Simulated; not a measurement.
# KBr: doping and the phonons, part 2 of 3

Does heavy doping soften KBr? The cell was relaxed beforehand at this level; its volume lies 15.1 % under that of the starting entry.

DFT LDA, scalar-relativistic, plane waves, PAW.

So far. Step 2 (Tight relaxation): Little changed from the start: no atom moved by 0.005 Å and no cell edge by 0.1 %. The relaxed cell has a = 3.828 Å (conventional setting).

## 4. Phonons, charge -0.3 e/cell

The force constants come from the linear response of the density to a displacement.

Contents of input.yaml:

```yaml
crystal:
  lattice:
    - [3.8283966384, 0.0, 0.0]
    - [0.0, 3.8283966384, 0.0]
    - [0.0, 0.0, 3.8283966384]
  atoms:
    - { symbol: K, position: [0.0, 0.0, 0.0] }
    - { symbol: Br, position: [0.5, 0.5, 0.5] }
total_charge: -0.3
kpoints:
  mp_grid: { grid: [10, 10, 10] }
hamiltonian:
  xc: lda
scf:
  occupations: { method: fermi_dirac, width: 0.026 }
  n_extra_bands: 8
output:
  eigenvalues: true
phonons:
  method: dfpt
  qmesh: [2, 2, 2]
  temperatures: { t_max: 1000, t_step: 50 }
  qpath:
    path:
      - [[0.0, 0.0, 0.0], [0.0, 0.5, 0.0], [0.5, 0.5, 0.0], [0.0, 0.0, 0.0], [0.5, 0.5, 0.5], [0.0, 0.5, 0.0]]
      - [[0.5, 0.5, 0.5], [0.5, 0.5, 0.0]]
    npoints: 10
```

Started as:

```console
> dft run input.yaml --threads 4 --pin off --max-ram 8192MiB --backend cpu --events-out ev --progress --plain --runs-dir out
```

Numbers of over 12 decimals in the logs are rounded to 6 here.

Output:

```text
[...]
Crystal: 2 atoms, lattice volume = 56.111 Å³
Basis set: ecut = 420 eV, 1045 PW (Γ), exchange–correlation on 54×54×54 points (8 copies of the dense FFT grid, shifted against one another)
Bands: 17, of which v1, the nominal top of the filled ones, is band 8 counted from 1 (7 counted from 0)
Symmetry: 48 space group operations
k-points: 56 of 1000
[...]
SCF iter   1: F=—  HF=-4191.152527 eV  |F-HF|=—  |Δ(HF+E_count)|=         —  Δρ=2.08e-2  dr2=3.00e-1  ethr=1.77e-3  ⟨swp⟩=6.7  Hψ=5924  notcnv=0  defer=10
[...]
SCF iter   9: F=-4191.033271 eV  HF=-4191.033271 eV  |F-HF|=1.82e-12  |Δ(HF+E_count)|=  8.19e-12  Δρ=1.23e-8  dr2=5.12e-14  ethr=1.00e-12  ⟨swp⟩=11.6  Hψ=5192  notcnv=0
SCF 1 converged in 9 iterations: F = -4191.033271 eV  dr2 = 5.12e-14
[...]
NSCF: frozen V_eff on 56 k-points
[...]
DFPT response loops at q = (0, 0, 0) (fractional): preconditioner auto → Kerker (q_TF=auto, 2.220 Å⁻¹) (partly filled bands, converged f_vac=0.000); β = 1.00, the filter's whole step (`scf.mixing.beta` (0.50) is not read by the response loops under this deck's `scf.mixing.preconditioner`; to damp them name `kerker` or `kerker_dos`, under which they read `scf.mixing.beta`, and type it under 1.00, their step now; both keys bind the ground state too); Broyden in place of MSR1
[...]
SCF converged after 9 iterations
Free energy (F): -4191.033271 eV
[...]
Internal energy: -4191.031382 eV  (E = F + TS)
E sigma→0 (E₀):  -4191.032326 eV
Entropy (-TS):   -0.001890 eV (-0.945 meV/atom)
Fermi energy:    8.720089 eV
[...]
--- Band table (eV; the first three rows and the last of 56) ---
  k-point 0: bands = [... 4 lower, -8.2851, 2.9937, 2.9937, 2.9937, 7.2886, 8.6018, 8.6018, 13.1866, ... 5 higher]
  k-point 1: bands = [... 4 lower, -8.2720, 2.6757, 2.9919, 2.9919, 7.5925, 8.6893, 8.8959, 13.1464, ... 5 higher]
  k-point 2: bands = [... 4 lower, -8.2341, 2.0038, 2.9870, 2.9870, 8.2401, 8.9475, 9.6976, 13.0778, ... 5 higher]
  k-point 55: bands = [... 4 lower, -8.4826, 1.3636, 1.3636, 1.3636, 10.7401, 10.7401, 10.7401, 13.2371, ... 5 higher]
--- Phonons (Γ-DFPT): 2 representative perturbations + reference (Σ response iterations 6) ---
  ASR residual: 2.477e-5 → 0.000e0 eV/Å²; symmetrization residual: 2.115e-6 eV/Å²
  ASR residual per site (eV/Å²): 2.48e-5 1.46e-5
  Γ frequencies (cm⁻¹): 0.00 0.00 0.00 104.94 104.94 104.94
--- Phonons (arbitrary-q DFPT): 4 irreducible q on the 2×2×2 mesh ---
  q = [0.0000, 0.0000, 0.0000] (star 1, of the zone-centre solve; hermiticity 3.98e-6, symmetrization 1.46e-12): -0.00 -0.00 0.00 104.94 104.94 104.94
  q = [0.0000, 0.0000, -0.5000] (star 3, 4 solved perturbations in 684 linear systems a pass and spin channel, the states on 216 of 1000 k-point pairs; hermiticity 1.06e-13, symmetrization 1.83e-13): 61.06 61.06 71.42 71.42 83.20 155.10
[...]
q = [-0.5000, -0.5000, -0.5000] (star 1, 2 solved perturbations on 126 of 1000 k-point pairs; hermiticity 2.94e-13, symmetrization 9.38e-13): 98.97 98.97 98.97 119.12 119.12 119.12
  sum rule: each row above includes the acoustic sum rule's correction from the zone centre's row sums; it moved no ω² by more than (0.42 cm⁻¹)²
  mesh force constants: q→R imaginary residual 1.41e-17; ASR residual 2.477e-5 → 0.000e0 eV/Å²; symmetrization residual 1.998e-15 eV/Å²
  interpolated dispersion: 62 rows × 6 modes
  density of states and harmonic sums: on the 16×16×16 q-mesh, interpolated from the force constants of a 2×2×2 supercell (no non-analytic term)
  largest difference from the sums on the solved wave vectors: F 8.77e-2 eV, S 1.20e-4 and C_V 3.23e-5 eV/K
  zero-point energy: 0.033473 eV/cell   skipped modes (ω ≤ 0): 3   left out of the sums: 1.22e-4 of the cell's modes: C_V's classical limit lies that fraction below 3 k_B per atom; for a crystal, a wire or a layer, F and S can be off by more, and a phonons.interpolated_qmesh denser along its periods is the remedy for the sampling
```

Elapsed: 31 s, on 4 threads of Arm Neoverse V1, shared host; peak memory 0.67 GiB; 2 min of CPU time.

This step gave:

- Γ frequencies: 0, 0, 0, 104.9, 104.9, 104.9 cm⁻¹ (negative: imaginary), no LO-TO term
- lowest on path: 0 cm⁻¹
- zero point energy: 0.03347 eV/cell
- point group: m-3m
- unstable on mesh: no
- share imaginary: 0
- highest frequency: 154.6 cm⁻¹
- mean frequency: 90 cm⁻¹
- Debye temperature moment2: 175 K, from the second moment of the spectrum
- log mean frequency: 85.4 cm⁻¹

No LO-TO term. Phonon branches along the path, in cm⁻¹:

```
    point  branch 1  branch 2  branch 3  branch 4  branch 5  branch 6
        Γ         0         0         0       105       105       105
  halfway        33        33        64        94        94       130
        X        61        61        71        71        83       155
  halfway        63        74        74        76       110       143
        M        66        76        81        81       132       132
  halfway        45        59        75        87       114       124
        Γ         0         0         0       105       105       105
  halfway        68        68        77       109       114       114
        R        99        99        99       119       119       119
  halfway        76        79        81       101       111       134
        X        61        61        71        71        83       155
jump to R        99        99        99       119       119       119
  halfway        84        89        89       100       127       127
        M        66        76        81        81       132       132
```

The phonon branches as a text plot (rows in cm⁻¹):

```
    152 |      ****                                    ***
    145 |     *    *                                  *
    139 |    *      **                               *
    132 |   *         *****                        **         ***
    126 |            **  *****                    *        ***
    120 |           *      ** *            ********       *
    113 |  *                 ***     ******      ****      *
    107 |**                    ******   *          * *      *
    100 | **       *           **   ****     ****   * *   *  *
     94 |   *     *           *             **   **  * *   **
     87 |    **  *           *             *      **  * *   ***
     81 |      **   *********            **        **  * *   * **
     74 |    **************  *         **           *** **    * *
     68 |         **  ***  ** *         *             ***      **
     61 |   *   ******   **  *       **                ***
     55 |      *           **  *       *
     48 |     *              **
     42 |  * *                 *    ***
     36 |   *                 * *
     29 | *                    **   *
     23 |  *                     * *
     16 |**                     ** *
     10 |*                       *
      3 |                         *
         Γ      X      M          Γ            R        X|R     M
```

Tetrahedra on 16 16 16, mean over bins of 2 cm⁻¹. The phonon density of states by wavenumber; read off at these points:

wavenumber (cm⁻¹), phonon density of states (1/cm⁻¹/cell) and a bar:
```
      1.0      0.000 
      5.0      0.000 
      9.0      0.000 
     13.0      0.001 
     17.0      0.002 
     21.0      0.003 #
     25.0      0.005 #
     31.0      0.008 #
     35.0      0.010 ##
     39.0      0.013 ##
     43.0      0.017 ###
     47.0      0.021 ####
     51.0      0.027 #####
     55.0      0.034 ######
     59.0      0.047 #########
     63.0      0.062 ###########
     67.0      0.061 ###########
     71.0      0.066 ############
     75.0      0.145 ##########################
     77.0      0.164 ##############################
     81.0      0.114 #####################
     85.0      0.083 ###############
     89.0      0.068 ############
     93.0      0.061 ###########
     97.0      0.054 ##########
    101.0      0.049 #########
    105.0      0.049 #########
    109.0      0.043 ########
    113.0      0.041 ########
    117.0      0.044 ########
    121.0      0.057 ###########
    125.0      0.057 ##########
    131.0      0.060 ###########
    135.0      0.035 ######
    139.0      0.024 ####
    143.0      0.017 ###
    147.0      0.012 ##
    151.0      0.007 #
    155.0      0.000
```

The highest branch reaches 155 cm⁻¹ on this path, at X. No branch goes imaginary on this path.

## 5. Ground state, charge -0.12 e/cell

input.yaml, the sections that differ from step 4:

```yaml
total_charge: -0.12
output:
  forces: true
  stress: true
  eigenvalues: true
  populations: true
# crystal, kpoints, hamiltonian, scf: as in step 4
# phonons: removed
```

Output:

```text
[...]
Crystal: 2 atoms, lattice volume = 56.111 Å³
Basis set: ecut = 420 eV, 1045 PW (Γ)
Bands: 17, of which v1, the nominal top of the filled ones, is band 8 counted from 1 (7 counted from 0)
Symmetry: 48 space group operations
[...]
k-points: 56 of 1000
[...]
k-point 1: bands = [... 4 lower, -8.2891, 2.7616, 3.0760, 3.0760, 7.7015, 8.7868, 8.9923, 13.1770, ... 5 higher]
  k-point 2: bands = [... 4 lower, -8.2458, 2.0927, 3.0711, 3.0711, 8.3472, 9.0439, 9.7906, 13.1130, ... 5 higher]
  k-point 55: bands = [... 4 lower, -8.4984, 1.4521, 1.4521, 1.4521, 10.8470, 10.8470, 10.8470, 13.2790, ... 5 higher]
--- Löwdin populations: 2 sites ---
  site symbol       q [e]
     0      K      8.3830
     1     Br      7.6390
  spilling = 0.006080 (of n_electrons = 16.120000)
[key lines of the parts left out:]
SCF converged after 6 iterations
Free energy (F): -4192.587053 eV
Fermi energy:    8.538548 eV
P = ⅓ Tr σ = 0.1652 GPa (1.652 kbar)
```

Elapsed: 1.1 s, on 4 threads; peak memory 0.34 GiB.

## 6. Phonons, charge -0.12 e/cell

input.yaml, the sections that differ from step 5:

```yaml
output:
  eigenvalues: true
phonons:
  method: dfpt
  qmesh: [2, 2, 2]
  temperatures: { t_max: 1000, t_step: 50 }
  qpath:
    path:
      - [[0.0, 0.0, 0.0], [0.0, 0.5, 0.0], [0.5, 0.5, 0.0], [0.0, 0.0, 0.0], [0.5, 0.5, 0.5], [0.0, 0.5, 0.0]]
      - [[0.5, 0.5, 0.5], [0.5, 0.5, 0.0]]
    npoints: 10
# crystal, total_charge, kpoints, hamiltonian, scf: as in step 5
```

Output:

```text
[...]
Crystal: 2 atoms, lattice volume = 56.111 Å³
Basis set: ecut = 420 eV, 1045 PW (Γ), exchange–correlation on 54×54×54 points (8 copies of the dense FFT grid, shifted against one another)
Bands: 17, of which v1, the nominal top of the filled ones, is band 8 counted from 1 (7 counted from 0)
Symmetry: 48 space group operations
k-points: 56 of 1000
[...]
k-point 55: bands = [... 4 lower, -8.4983, 1.4521, 1.4521, 1.4521, 10.8470, 10.8470, 10.8470, 13.2790, ... 5 higher]
[...]
ASR residual: 3.642e-5 → 0.000e0 eV/Å²; symmetrization residual: 2.571e-6 eV/Å²
  ASR residual per site (eV/Å²): 9.59e-6 3.64e-5
  Γ frequencies (cm⁻¹): 0.00 0.00 0.00 105.11 105.11 105.11
--- Phonons (arbitrary-q DFPT): 4 irreducible q on the 2×2×2 mesh ---
[...]
interpolated dispersion: 62 rows × 6 modes
[...]
[key lines of the parts left out:]
SCF converged after 8 iterations
Free energy (F): -4192.587049 eV
Fermi energy:    8.538537 eV
```

Run time: 31 s. Hardware: 4 threads; peak memory 0.67 GiB.

No LO-TO term. Phonon branches along the path, in cm⁻¹:

```
    point  branch 1  branch 2  branch 3  branch 4  branch 5  branch 6
        Γ         0         0         0       105       105       105
  halfway        34        34        75        96        96       132
        X        58        58        78        78       101       157
  halfway        57        76        76        85       115       143
        M        56        75        85        85       131       131
  halfway        43        65        82        88       115       125
        Γ         0         0         0       105       105       105
  halfway        70        70        79       109       115       115
        R        97        97        97       118       118       118
  halfway        75        80        83       100       113       133
        X        58        58        78        78       101       157
jump to R        97        97        97       118       118       118
  halfway        79        90        90        99       126       126
        M        56        75        85        85       131       131
```

The phonon branches as a text plot (rows in cm⁻¹):

```
    153 |      ****                                    ***
    147 |     *    *                                  *
    140 |    *      *                                *
    134 |   *        *****                          *           *
    127 |            ** ******                    **         ***
    121 |           *      ** *            *******        ***
    114 |  *                 ***     ********   *****     *
    108 |**       **           ******   *          * **    **
    101 | **   ***             ***  ****            *  ***   *
     95 |   ***               *             ******   *    ***
     88 |     *     **  ******             **    ***  *    ******
     82 |    * * *************          ****       ******    * *
     75 |   *   ************* *        *            ** ***      *
     69 |         **                    *            **       *
     62 |        *           *       ***               **      *
     55 |      ************   **                         *      *
     49 |  *  *            **       ***
     42 |    *               * **
     36 | * *                 *     *
     29 |                      **
     23 |  *                     * *
     16 |**                     ** *
     10 |*                       *
      3 |                         *
         Γ      X      M          Γ            R        X|R     M
```

The highest branch reaches 157 cm⁻¹ on this path, at X. No branch goes imaginary on this path.

## 7. Self-consistent run, charge -0.04 e/cell

input.yaml, the sections that differ from step 6:

```yaml
total_charge: -0.04
output:
  forces: true
  stress: true
  eigenvalues: true
  populations: true
# crystal, kpoints, hamiltonian, scf: as in step 6
# phonons: removed
```

Output:

```text
[...]
Crystal: 2 atoms, lattice volume = 56.111 Å³
Basis set: ecut = 420 eV, 1045 PW (Γ)
Bands: 17, of which v1, the nominal top of the filled ones, is band 8 counted from 1 (7 counted from 0)
Symmetry: 48 space group operations
[...]
k-points: 56 of 1000
[...]
k-point 1: bands = [... 4 lower, -8.2931, 2.7994, 3.1126, 3.1126, 7.7538, 8.8342, 9.0391, 13.1932, ... 5 higher]
  k-point 2: bands = [... 4 lower, -8.2475, 2.1322, 3.1078, 3.1078, 8.3986, 9.0909, 9.8357, 13.1313, ... 5 higher]
  k-point 55: bands = [... 4 lower, -8.5016, 1.4912, 1.4912, 1.4912, 10.8987, 10.8987, 10.8987, 13.2999, ... 5 higher]
--- Löwdin populations: 2 sites ---
  site symbol       q [e]
     0      K      8.3339
     1     Br      7.6285
  spilling = 0.004843 (of n_electrons = 16.040000)
[key lines of the parts left out:]
SCF converged after 6 iterations
Free energy (F): -4193.261038 eV
Fermi energy:    8.244168 eV
P = ⅓ Tr σ = 0.2235 GPa (2.235 kbar)
```

The job ended after 1.1 s (4 threads; peak memory 0.34 GiB).

## 8. Phonons, charge -0.04 e/cell

input.yaml, the sections that differ from step 7:

```yaml
output:
  eigenvalues: true
phonons:
  method: dfpt
  qmesh: [2, 2, 2]
  temperatures: { t_max: 1000, t_step: 50 }
  qpath:
    path:
      - [[0.0, 0.0, 0.0], [0.0, 0.5, 0.0], [0.5, 0.5, 0.0], [0.0, 0.0, 0.0], [0.5, 0.5, 0.5], [0.0, 0.5, 0.0]]
      - [[0.5, 0.5, 0.5], [0.5, 0.5, 0.0]]
    npoints: 10
# crystal, total_charge, kpoints, hamiltonian, scf: as in step 7
```

Output:

```text
[...]
Crystal: 2 atoms, lattice volume = 56.111 Å³
Basis set: ecut = 420 eV, 1045 PW (Γ), exchange–correlation on 54×54×54 points (8 copies of the dense FFT grid, shifted against one another)
Bands: 17, of which v1, the nominal top of the filled ones, is band 8 counted from 1 (7 counted from 0)
Symmetry: 48 space group operations
k-points: 56 of 1000
[...]
k-point 55: bands = [... 4 lower, -8.5016, 1.4912, 1.4912, 1.4912, 10.8987, 10.8987, 10.8987, 13.3000, ... 5 higher]
[...]
ASR residual: 3.404e-5 → 0.000e0 eV/Å²; symmetrization residual: 2.165e-6 eV/Å²
  ASR residual per site (eV/Å²): 2.19e-5 3.40e-5
  Γ frequencies (cm⁻¹): 0.00 0.00 0.00 105.29 105.29 105.29
--- Phonons (arbitrary-q DFPT): 4 irreducible q on the 2×2×2 mesh ---
[...]
interpolated dispersion: 62 rows × 6 modes
[...]
[key lines of the parts left out:]
SCF converged after 8 iterations
Free energy (F): -4193.261035 eV
Fermi energy:    8.244184 eV
```

Elapsed: 31 s, on 4 threads; peak memory 0.66 GiB.

## 9. Ground state, charge 0 e/cell

input.yaml, the sections that differ from step 8:

```yaml
output:
  forces: true
  stress: true
  eigenvalues: true
  populations: true
# crystal, kpoints, hamiltonian, scf: as in step 8
# total_charge: removed
# phonons: removed
```

Output:

```text
[...]
Crystal: 2 atoms, lattice volume = 56.111 Å³
Basis set: ecut = 420 eV, 1045 PW (Γ)
Bands: 16, of which v1, the nominal top of the filled ones, is band 8 counted from 1 (7 counted from 0)
Symmetry: 48 space group operations
[...]
k-points: 56 of 1000
[...]
k-point 1: bands = [... 4 lower, -8.2888, 2.8139, 3.1261, 3.1261, 7.7811, 8.8603, 9.0647, 13.2054, ... 4 higher]
  k-point 2: bands = [... 4 lower, -8.2428, 2.1483, 3.1213, 3.1213, 8.4254, 9.1168, 9.8599, 13.1443, ... 4 higher]
  k-point 55: bands = [... 4 lower, -8.4968, 1.5072, 1.5072, 1.5072, 10.9262, 10.9262, 10.9262, 13.3131, ... 4 higher]
--- Löwdin populations: 2 sites ---
  site symbol       q [e]
     0      K      8.3066
     1     Br      7.6178
  spilling = 0.004725 (of n_electrons = 16.000000)
[key lines of the parts left out:]
SCF converged after 6 iterations
Free energy (F): -4193.578704 eV
Fermi energy:    5.490653 eV
P = ⅓ Tr σ = -0.0039 GPa (-0.039 kbar)
```

Wall time 0.99 s (4 threads); peak memory 0.33 GiB.

At this level the gap is 4.03 eV on the k-mesh of the self-consistent run, which can miss the band edges.

## 10. Phonons, charge 0 e/cell

input.yaml, the sections that differ from step 9:

```yaml
output:
  eigenvalues: true
phonons:
  method: dfpt
  qmesh: [2, 2, 2]
  temperatures: { t_max: 1000, t_step: 50 }
  qpath:
    path:
      - [[0.0, 0.0, 0.0], [0.0, 0.5, 0.0], [0.5, 0.5, 0.0], [0.0, 0.0, 0.0], [0.5, 0.5, 0.5], [0.0, 0.5, 0.0]]
      - [[0.5, 0.5, 0.5], [0.5, 0.5, 0.0]]
    npoints: 10
# crystal, kpoints, hamiltonian, scf: as in step 9
```

Output:

```text
[...]
Crystal: 2 atoms, lattice volume = 56.111 Å³
Basis set: ecut = 420 eV, 1045 PW (Γ), exchange–correlation on 54×54×54 points (8 copies of the dense FFT grid, shifted against one another)
Bands: 16, of which v1, the nominal top of the filled ones, is band 8 counted from 1 (7 counted from 0)
Symmetry: 48 space group operations
k-points: 56 of 1000
[...]
optical modes at Γ + LO–TO along q̂ = [0.0000, 1.0000, 0.0000]:
      ω (cm⁻¹)  modes    IR ((D/Å)²/amu)
        106.01      2             2.5033
        162.60      1             1.2517
  optical modes at Γ + LO–TO along q̂ = [0.0000, 0.0000, 1.0000]:
      ω (cm⁻¹)  modes    IR ((D/Å)²/amu)
        106.01      2             2.5033
        162.60      1             1.2517
--- Phonons (arbitrary-q DFPT): 4 irreducible q on the 2×2×2 mesh ---
[...]
interpolated dispersion: 63 rows × 6 modes
[...]
[key lines of the parts left out:]
SCF converged after 8 iterations
Free energy (F): -4193.578700 eV
Fermi energy:    5.490652 eV
```

Elapsed: 36 s, on 4 threads; peak memory 0.66 GiB; 2.3 min of CPU time.

(Continued in part 3 of 3.)

[Launcher and loader lines and one remark on files are left out of these logs.]

[Logs are printed without paths, hosts, clocks, repeated set-up lines and the standing remarks that a program may print on its own settings, such as how far it seeks lower states.]

[Hosts, paths, dates, database ids (printed as entryN), source tags and the programs' standing remarks are cut or masked in the printed files.]
